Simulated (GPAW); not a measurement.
# Li K ELNES/XANES of N on a O site in Li3BrO from DFT

What would an atomic-resolution core-loss or X-ray measurement see at and around this defect? System: N on a O site in Li3BrO.

Method: X-ray absorption from dipole matrix elements to empty bands, plane-wave PAW PBE, in GPAW 26.7.0.

This is a report of a sequence of runs, with most program output left out.

### Step 1. The structure

The cell holds 20 atoms: 4 Br, 1 N, 3 O and 12 Li. Its edges and angles: a = 7.025 Å, b = 7.025 Å, c = 7.025 Å, α = 70.5°, β = 70.5°, γ = 109.5°. It derives from Li3BrO. N on a O site, neutral, in a 20-site supercell of Li3BrO.

As a file:

```xyz
20
Lattice="4.0560 4.0560 4.0560 -4.0560 4.0560 -4.0560 -4.0560 4.0560 4.0560" Properties=species:S:1:pos:R:3 pbc="T T T"
Br    2.0280    2.0280    2.0280
Br   -2.0280    2.0280   -2.0280
Br   -2.0280    6.0840    2.0280
Br   -2.0280    2.0280    2.0280
N     0.0000    0.0000    0.0000
O     0.0000    4.0560    0.0000
O    -4.0560    4.0560    0.0000
O     0.0000    4.0560    4.0560
Li   -4.0560    4.0560   -2.0280
Li    0.0000    4.0560    2.0280
Li   -4.0560    4.0560    2.0280
Li   -4.0560    8.1120    2.0280
Li    0.0000    2.0280    0.0000
Li    0.0000    6.0840    0.0000
Li   -4.0560    6.0840    0.0000
Li    0.0000    6.0840    4.0560
Li   -2.0280    4.0560    4.0560
Li   -2.0280    8.1120    4.0560
Li   -2.0280    4.0560    0.0000
Li    2.0280    4.0560    4.0560
```

### Step 2. Relaxation

The cell was built by hand, so its atoms are relaxed first: near-edge features follow bond lengths closely.

File relax.py:

```python
import numpy as np
from ase import Atoms
from ase.parallel import parprint, paropen
from gpaw import GPAW, PW, FermiDirac, Mixer, MixerDif, setup_paths
from ase.optimize import BFGS

atoms = Atoms('Br4NO3Li12',
    cell=[[4.056, 4.056, 4.056],
     [-4.056, 4.056, -4.056],
     [-4.056, 4.056, 4.056]],
    scaled_positions=[[0.5, 0, 0],
     [0, 0.5, 0],
     [0.5, 0.5, 0.5],
     [0, 0, 0.5],
     [0, 0, 0],
     [0.5, 0.5, 0],
     [0, 0.5, 0.5],
     [0.5, 0, 0.5],
     [0, 0.75, 0.25],
     [0.5, 0.25, 0.25],
     [0, 0.25, 0.75],
     [0.5, 0.75, 0.75],
     [0.25, 0.25, 0],
     [0.75, 0.75, 0],
     [0.25, 0.75, 0.5],
     [0.75, 0.25, 0.5],
     [0.25, 0, 0.75],
     [0.75, 0.5, 0.75],
     [0.25, 0.5, 0.25],
     [0.75, 0, 0.25]],
    magmoms=[0.0, 0.0, 0.0, 0.0, 0.5, 0.0, 0.0, 0.0, 0.0, 0.0, 0.0, 0.0, 0.0, 0.0, 0.0, 0.0, 0.0, 0.0, 0.0, 0.0],
    pbc=True)
atoms.calc = GPAW(legacy_gpaw=True, mode=PW(450, force_complex_dtype=True), xc='PBE', setups={},
    kpts={'size': (3, 3, 3), 'gamma': True}, occupations=FermiDirac(0.08),
    charge=0, mixer=MixerDif(0.05, 8, 50), maxiter=150,
    convergence={'density': 0.0001, 'eigenstates': 1e-6}, txt='relax.txt')
steps = []
opt = BFGS(atoms, logfile='-')
opt.attach(lambda: steps.append([atoms.get_potential_energy(), float(np.linalg.norm(atoms.get_forces(), axis=1).max())]))
done = opt.run(fmax=0.06, steps=35)
out = dict(done=bool(done), steps=steps, frac=atoms.get_scaled_positions().tolist())
import json
with paropen('out.json', 'w') as f:
    json.dump(out, f)
```

Run with:

```
> OMP_NUM_THREADS=1 mpirun -n 4 gpaw python relax.py
```

Elapsed: 83 s, on 4 MPI ranks of Arm Neoverse V2, shared host; peak memory 0.41 GiB.

In 2 steps the energy fell by 64 meV (energies extrapolated to zero smearing) and the largest force to 0.007 eV/Å. Atom 9 (Li; the text counts from 1, the script from 0) is among those that moved most, by 0.05 Å.

### Step 3. Ground state of the crystal

The ground state comes first: it tells whether the system has a gap, which decides how the excited electron is treated.

File scf.py:

```python
import numpy as np
from ase import Atoms
from ase.parallel import parprint, paropen
from gpaw import GPAW, PW, FermiDirac, Mixer, MixerDif, setup_paths
from gpaw.test import gen
setup_paths.insert(0, '.')
gen('N', name='nch1s', xcname='PBE', corehole=(1, 0, 0), write_xml=True)
from gpaw.mpi import world
world.barrier()

atoms = Atoms('Br4NO3Li12',
    cell=[[4.056, 4.056, 4.056],
     [-4.056, 4.056, -4.056],
     [-4.056, 4.056, 4.056]],
    scaled_positions=[[0.5, 0, 0],
     [0, 0.5, 0],
     [0.5, 0.5, 0.5],
     [0, 0, 0.5],
     [0, 0, 0],
     [0.5, 0.5, 0],
     [0, 0.5, 0.5],
     [0.5, 0, 0.5],
     [0, 0.7432845, 0.2567155],
     [0.5, 0.25, 0.25],
     [0, 0.2567155, 0.7432845],
     [0.5, 0.75, 0.75],
     [0.2567155, 0.2567155, 0],
     [0.7432845, 0.7432845, 0],
     [0.25, 0.75, 0.5],
     [0.75, 0.25, 0.5],
     [0.2567155, 1, 0.7432845],
     [0.75, 0.5, 0.75],
     [0.25, 0.5, 0.25],
     [0.7432845, 0, 0.2567155]],
    magmoms=[0.0, 0.0, 0.0, 0.0, 0.5, 0.0, 0.0, 0.0, 0.0, 0.0, 0.0, 0.0, 0.0, 0.0, 0.0, 0.0, 0.0, 0.0, 0.0, 0.0],
    pbc=True)
atoms.calc = calc = GPAW(legacy_gpaw=True, mode=PW(450, force_complex_dtype=True), xc='PBE', setups={4: 'nch1s'},
    kpts={'size': (5, 5, 5), 'gamma': True}, occupations=FermiDirac(0.05),
    charge=0, mixer=MixerDif(0.05, 8, 50), maxiter=150,
    convergence={'density': 0.0001, 'eigenstates': 1e-6}, txt='scf.txt')
energy = atoms.get_potential_energy() + calc.get_reference_energy()
ef = calc.get_fermi_level()
out = dict(energy=energy, fermi=ef, forces=atoms.get_forces().tolist(), magmoms=atoms.get_magnetic_moments().tolist())
parprint(f'all-electron energy {energy:.4f} eV, Fermi level {ef:.4f} eV')
ev = np.array([[calc.get_eigenvalues(k, s) for k in range(len(calc.get_ibz_k_points()))] for s in range(calc.get_number_of_spins())])
out['homo'], out['lumo'], out['counts'] = ev[ev < ef].max(), ev[ev > ef].min(), sorted(set((ev < ef).sum((0, 2)).tolist()))
out['filled'] = (ev[:, 0] < ef).sum(1).tolist()
import json
with paropen('out.json', 'w') as f:
    json.dump(out, f)
```

Run with:

```
> OMP_NUM_THREADS=1 mpirun -n 4 gpaw python scf.py
```

Wall time 54 s (4 MPI ranks); peak memory 0.33 GiB.

The mesh shows no gap, so the system is treated as a metal and the core electron is put at the Fermi level (neutral cell).

Site moments (μB): 0.02, 0.02, 0.02, 0.02, 0.29, 0.00, 0.00, 0.00, 0.01, 0.00, 0.01, 0.00, 0.01, 0.01, 0.00, 0.00.

### Step 4. Cell without a hole, the energy reference

The photon energy needs a difference of total energies, so the cell and mesh of the coming hole run are first run without a hole.

Changes to scf.py since step 3:

```diff
@@ -30,3 +30,3 @@
      [0.75, 0.25, 0.5],
-     [0.2567155, 1, 0.7432845],
+     [0.2567155, 0, 0.7432845],
      [0.75, 0.5, 0.75],
@@ -37,3 +37,3 @@
 atoms.calc = calc = GPAW(legacy_gpaw=True, mode=PW(450, force_complex_dtype=True), xc='PBE', setups={4: 'nch1s'},
-    kpts={'size': (5, 5, 5), 'gamma': True}, occupations=FermiDirac(0.05),
+    kpts={'size': (4, 4, 4), 'gamma': True}, occupations=FermiDirac(0.1),
     charge=0, mixer=MixerDif(0.05, 8, 50), maxiter=150,
```

Wall time 46 s (4 MPI ranks); peak memory 0.4 GiB.

Reference energy: -293724.262 eV with the cores included.

### Step 5. Reference energy of the cell

The absorbing element, whose data set is made anew, changes for the next run, so it gets a reference energy of its own.

Changes to scf.py since step 4:

```diff
@@ -6,3 +6,3 @@
 setup_paths.insert(0, '.')
-gen('N', name='nch1s', xcname='PBE', corehole=(1, 0, 0), write_xml=True)
+gen('Li', name='nch1s', xcname='PBE', corehole=(1, 0, 0), write_xml=True)
 from gpaw.mpi import world
@@ -36,3 +36,3 @@
     pbc=True)
-atoms.calc = calc = GPAW(legacy_gpaw=True, mode=PW(450, force_complex_dtype=True), xc='PBE', setups={4: 'nch1s'},
+atoms.calc = calc = GPAW(legacy_gpaw=True, mode=PW(450, force_complex_dtype=True), xc='PBE', setups={13: 'nch1s'},
     kpts={'size': (4, 4, 4), 'gamma': True}, occupations=FermiDirac(0.1),
```

Wall time 74 s (4 MPI ranks); peak memory 0.42 GiB; 4.9 min of CPU time.

Reference energy: -293724.284 eV with the cores included.

### Step 6. Spectrum with XCH, Li atom 19

The holes are 7.0 Å apart. In GPAW the data set carries the hole's charge, so charge=0 means a charged cell and charge=-1 a neutral one. The excited electron is kept in the cell, where it fills the lowest empty states and screens the hole. After the field has converged, empty bands are computed with the density fixed and the dipole matrix elements are summed.

The absorber has 2 O at 2.03 Å (linear; 4.5 Å from the defect atom).

File xas.py:

```python
import numpy as np
from ase import Atoms
from ase.parallel import parprint, paropen
from gpaw import GPAW, PW, FermiDirac, Mixer, MixerDif, setup_paths
from gpaw.test import gen
setup_paths.insert(0, '.')
gen('Li', name='fch1s', xcname='PBE', corehole=(1, 0, 1), write_xml=True)
from gpaw.mpi import world
world.barrier()

atoms = Atoms('Br4NO3Li12',
    cell=[[4.056, 4.056, 4.056],
     [-4.056, 4.056, -4.056],
     [-4.056, 4.056, 4.056]],
    scaled_positions=[[0.5, 0, 0],
     [0, 0.5, 0],
     [0.5, 0.5, 0.5],
     [0, 0, 0.5],
     [0, 0, 0],
     [0.5, 0.5, 0],
     [0, 0.5, 0.5],
     [0.5, 0, 0.5],
     [0, 0.7432845, 0.2567155],
     [0.5, 0.25, 0.25],
     [0, 0.2567155, 0.7432845],
     [0.5, 0.75, 0.75],
     [0.2567155, 0.2567155, 0],
     [0.7432845, 0.7432845, 0],
     [0.25, 0.75, 0.5],
     [0.75, 0.25, 0.5],
     [0.2567155, 0, 0.7432845],
     [0.75, 0.5, 0.75],
     [0.25, 0.5, 0.25],
     [0.7432845, 0, 0.2567155]],
    magmoms=[0.0, 0.0, 0.0, 0.0, 0.5, 0.0, 0.0, 0.0, 0.0, 0.0, 0.0, 0.0, 0.0, 0.0, 0.0, 0.0, 0.0, 0.0, 0.0, 0.0],
    pbc=True)
atoms.calc = calc = GPAW(legacy_gpaw=True, mode=PW(450, force_complex_dtype=True), xc='PBE', setups={18: 'fch1s'},
    kpts={'size': (4, 4, 4), 'gamma': True}, occupations=FermiDirac(0.1),
    charge=-1, mixer=MixerDif(0.05, 8, 50), maxiter=150,
    convergence={'density': 0.0001, 'eigenstates': 1e-6}, txt='scf.txt')
energy = atoms.get_potential_energy() + calc.get_reference_energy()
ef = calc.get_fermi_level()
out = dict(energy=energy, fermi=ef, forces=atoms.get_forces().tolist(), magmoms=atoms.get_magnetic_moments().tolist())
parprint(f'all-electron energy {energy:.4f} eV, Fermi level {ef:.4f} eV')
ev = np.array([[calc.get_eigenvalues(k, s) for k in range(len(calc.get_ibz_k_points()))] for s in range(calc.get_number_of_spins())])
out['homo'], out['lumo'], out['counts'] = ev[ev < ef].max(), ev[ev > ef].min(), sorted(set((ev < ef).sum((0, 2)).tolist()))
out['filled'] = (ev[:, 0] < ef).sum(1).tolist()

from ase.units import Ha
from gpaw.xas import dipole_matrix_elements
nb = int(calc.get_number_of_electrons() / 2) + 126
top, nb = nb, nb + 8 + nb // 12
nscf = calc.fixed_density(kpts={'size': (5, 5, 5), 'gamma': True}, nbands=nb,
    convergence={'bands': top, 'eigenstates': 5e-3}, maxiter=60, txt='nscf.txt')
cell = atoms.cell.array
ops = [cell.T @ U.T @ np.linalg.inv(cell.T) for U in nscf.wfs.kd.symmetry.op_scc]
E = np.arange(-6, 28, 0.1)
fwhm = np.interp(E, [4, 25], [0.9, 3.5])
Y, X, zero, highest = 0, 0, 1e9, 1e9
for spin in range(nscf.get_number_of_spins()):
    wfs = nscf.wfs
    mine = wfs.bd.get_slice()  # this rank's bands
    A = dipole_matrix_elements(wfs.setups[18])
    eps = np.zeros((wfs.kd.nibzkpts, nb))
    d = np.zeros((3, A.shape[1], wfs.kd.nibzkpts, nb), complex)
    for kpt in wfs.kpt_u:
        if kpt.s == spin and 18 in kpt.P_ani:
            eps[kpt.k, mine] = kpt.eps_n * Ha
            d[:, :, kpt.k, mine] = (kpt.weight * wfs.nspins / 2) ** 0.5 * np.inner(A, kpt.P_ani[18])
    world.sum(eps)
    world.sum(d)
    T = np.einsum('amkn,bmkn->abkn', d, d.conj()).real
    T = sum(np.einsum('ai,ijkn,bj->abkn', R, T, R) for R in ops) / len(ops)
    empty = eps > ef
    zero, highest = min(zero, eps[empty].min()), min(highest, eps[:, top - 1].min())
    lines = [(eps, T, empty)] if spin == 0 else lines + [(eps, T, empty)]
for eps, T, empty in lines:
    f = np.einsum('aakn->akn', T).reshape(3, -1)
    x = eps.ravel() - zero
    w = np.interp(x, E, fwhm) / 2.35482
    g = np.exp(-0.5 * ((E[:, None] - x) / w) ** 2) / (w * (2 * np.pi) ** 0.5)
    Y = Y + (f * empty.ravel()) @ g.T
    X = X + (f * ~empty.ravel()) @ g.T
out.update(E=E.round(2).tolist(), xas=Y.tolist(), xes=X.tolist(), zero=zero, valid=highest - zero, nk=len(eps), nb=nb)
for i in range(0, len(E), 10):
    parprint(f'{E[i]:7.2f}', *(f'{v:10.3e}' for v in Y[:, i]))
import json
with paropen('out.json', 'w') as f:
    json.dump(out, f)
```

Run with:

```
> OMP_NUM_THREADS=1 mpirun -n 4 gpaw python xas.py
```

It took 4.6 min on 4 MPI ranks; peak memory 0.71 GiB; 18 min of CPU time.

The Li K spectrum, Li atom 19, excited-electron core hole (neutral cell) (energy from the lowest empty level; intensity scaled to a mean of 1 over the first 20 eV):

```
E (eV)  isotropic  ε ∥ x  ε ∥ y
  -2.0       0.00   0.00   0.00
  -1.5       0.00   0.00   0.00
  -1.0       0.00   0.00   0.01
  -0.5       0.11   0.00   0.16
   0.0       0.91   0.04   1.35
   0.5       2.45   0.09   3.63
   1.0       3.00   0.10   4.45
   1.5       2.03   0.13   2.98
   2.0       1.20   0.53   1.53
   2.5       0.93   1.31   0.74
   3.0       1.15   1.57   0.94
   3.5       1.29   1.04   1.41
   4.0       0.98   0.53   1.20
   4.5       0.69   0.48   0.79
   5.0       0.71   0.68   0.73
   5.5       0.93   1.21   0.79
   6.0       1.19   2.25   0.66
   6.5       1.50   3.55   0.48
   7.0       1.76   4.05   0.62
   7.5       1.71   3.31   0.92
   8.0       1.37   2.23   0.94
   8.5       1.02   1.64   0.71
   9.0       0.92   1.63   0.57
   9.5       1.00   1.82   0.59
  10.0       1.05   1.82   0.67
  10.5       1.00   1.55   0.72
  11.0       0.87   1.16   0.72
  11.5       0.74   0.83   0.69
  12.0       0.64   0.60   0.66
  12.5       0.59   0.46   0.66
  13.0       0.58   0.37   0.69
  13.5       0.61   0.36   0.74
  14.0       0.69   0.39   0.84
  14.5       0.79   0.43   0.97
  15.0       0.86   0.44   1.07
  15.5       0.87   0.43   1.09
  16.0       0.81   0.39   1.02
  16.5       0.70   0.36   0.87
  17.0       0.57   0.35   0.69
  17.5       0.47   0.34   0.54
  18.0       0.40   0.33   0.43
  18.5       0.37   0.33   0.39
  19.0       0.36   0.33   0.38
  19.5       0.37   0.32   0.39
  20.0       0.37   0.32   0.40
  20.5       0.38   0.32   0.41
  21.0       0.38   0.31   0.41
  21.5       0.37   0.31   0.40
  22.0       0.37   0.31   0.39
  22.5       0.37   0.33   0.39
  23.0       0.38   0.35   0.40
  23.5       0.40   0.36   0.42
  24.0       0.43   0.37   0.46
  24.5       0.46   0.37   0.50
  25.0       0.48   0.35   0.55
  25.5       0.51   0.34   0.59
```

Main maxima below 24 eV (height): 0.9 eV (3.04), 3.4 eV (1.30), 7.2 eV (1.79), 10.0 eV (1.05) and 15.3 eV (0.87). A K edge sees empty p states on the absorber.

The total-energy difference is 55.49 eV. The tabulated edge of the element is 54.7 eV. The functional leaves an error of a few eV in such absolute values.

### Step 7. Runs not followed above

These runs aren't followed: redraws of a spectrum that repeat one shown, runs with a planted fault or a state judged unsound, or a program's part that gave no sound spectrum.

| program | step | status | elapsed |
| --- | --- | --- | --- |
| GPAW | spectrum with XCH | converged | 2.3 min |
| GPAW | spectrum with XCH | converged | 3.8 min |

### Step 8. Summary of results

```yaml
absorber_and_edge: Li K, atom 19 of the ground-state input (counted from 1)
surroundings: 2 O at 2.03 Å (linear; 4.5 Å from the defect atom)
highest_intensity_below_16_ev: 0.9 eV above the zero, height 3.04
photon_energy_of_the_zero_spin_polarised_hole_raw: 55.5 eV (uncertain by a few eV)
```

What this shows: The Li K edge of atom 19, with 2 O at 2.03 Å (linear; 4.5 Å from the defect atom), has its highest intensity of the first 16 eV at 0.9 eV above the zero, near 56 eV in photon energy (uncertain by a few eV), 3.0 times the mean level of the first 20 eV (Gaussian full width 0.9 eV up to 4 eV, rising linearly to 3.5 eV at 25 eV). At the Li K edge of atom 19 polarisation matters most near 0.9 eV, where the curves differ by 4.4 on this scale. The hole lies in one spin channel, while the script sums the empty states of both and takes the lower zero; where the two channels are split, this blurs and shifts the curve. The cell shows no gap over 0.35 eV; the host's own band filling, the defect's levels or the functional may be the cause. The spins start ferromagnetically in a simple order, which needn't be the measured one; gap and edge can depend on it. In so small a cell the defects form an ordered array, and no site is far from one. Lifetime broadening is put in by hand, and intensities beyond about 20 eV depend on it and on the partial waves; weight that the partial waves miss at high energy is lost.

[Logs are printed without paths, hosts, clocks, repeated set-up lines and the standing remarks that a program may print on its own settings, such as how far it seeks lower states.]

[Hosts, paths, dates, database ids (printed as entryN), source tags and the programs' standing remarks are cut or masked in the printed files.]

[Lists of maxima count a maximum above −3 eV only where it reaches 4 % of the highest in the window and stands out from its surroundings by 2 % of it (1.5 % where it reaches 55 %); shoulders and weaker maxima are passed over, and of the rest the first, up to two pre-edge ones and the few strongest are named.]
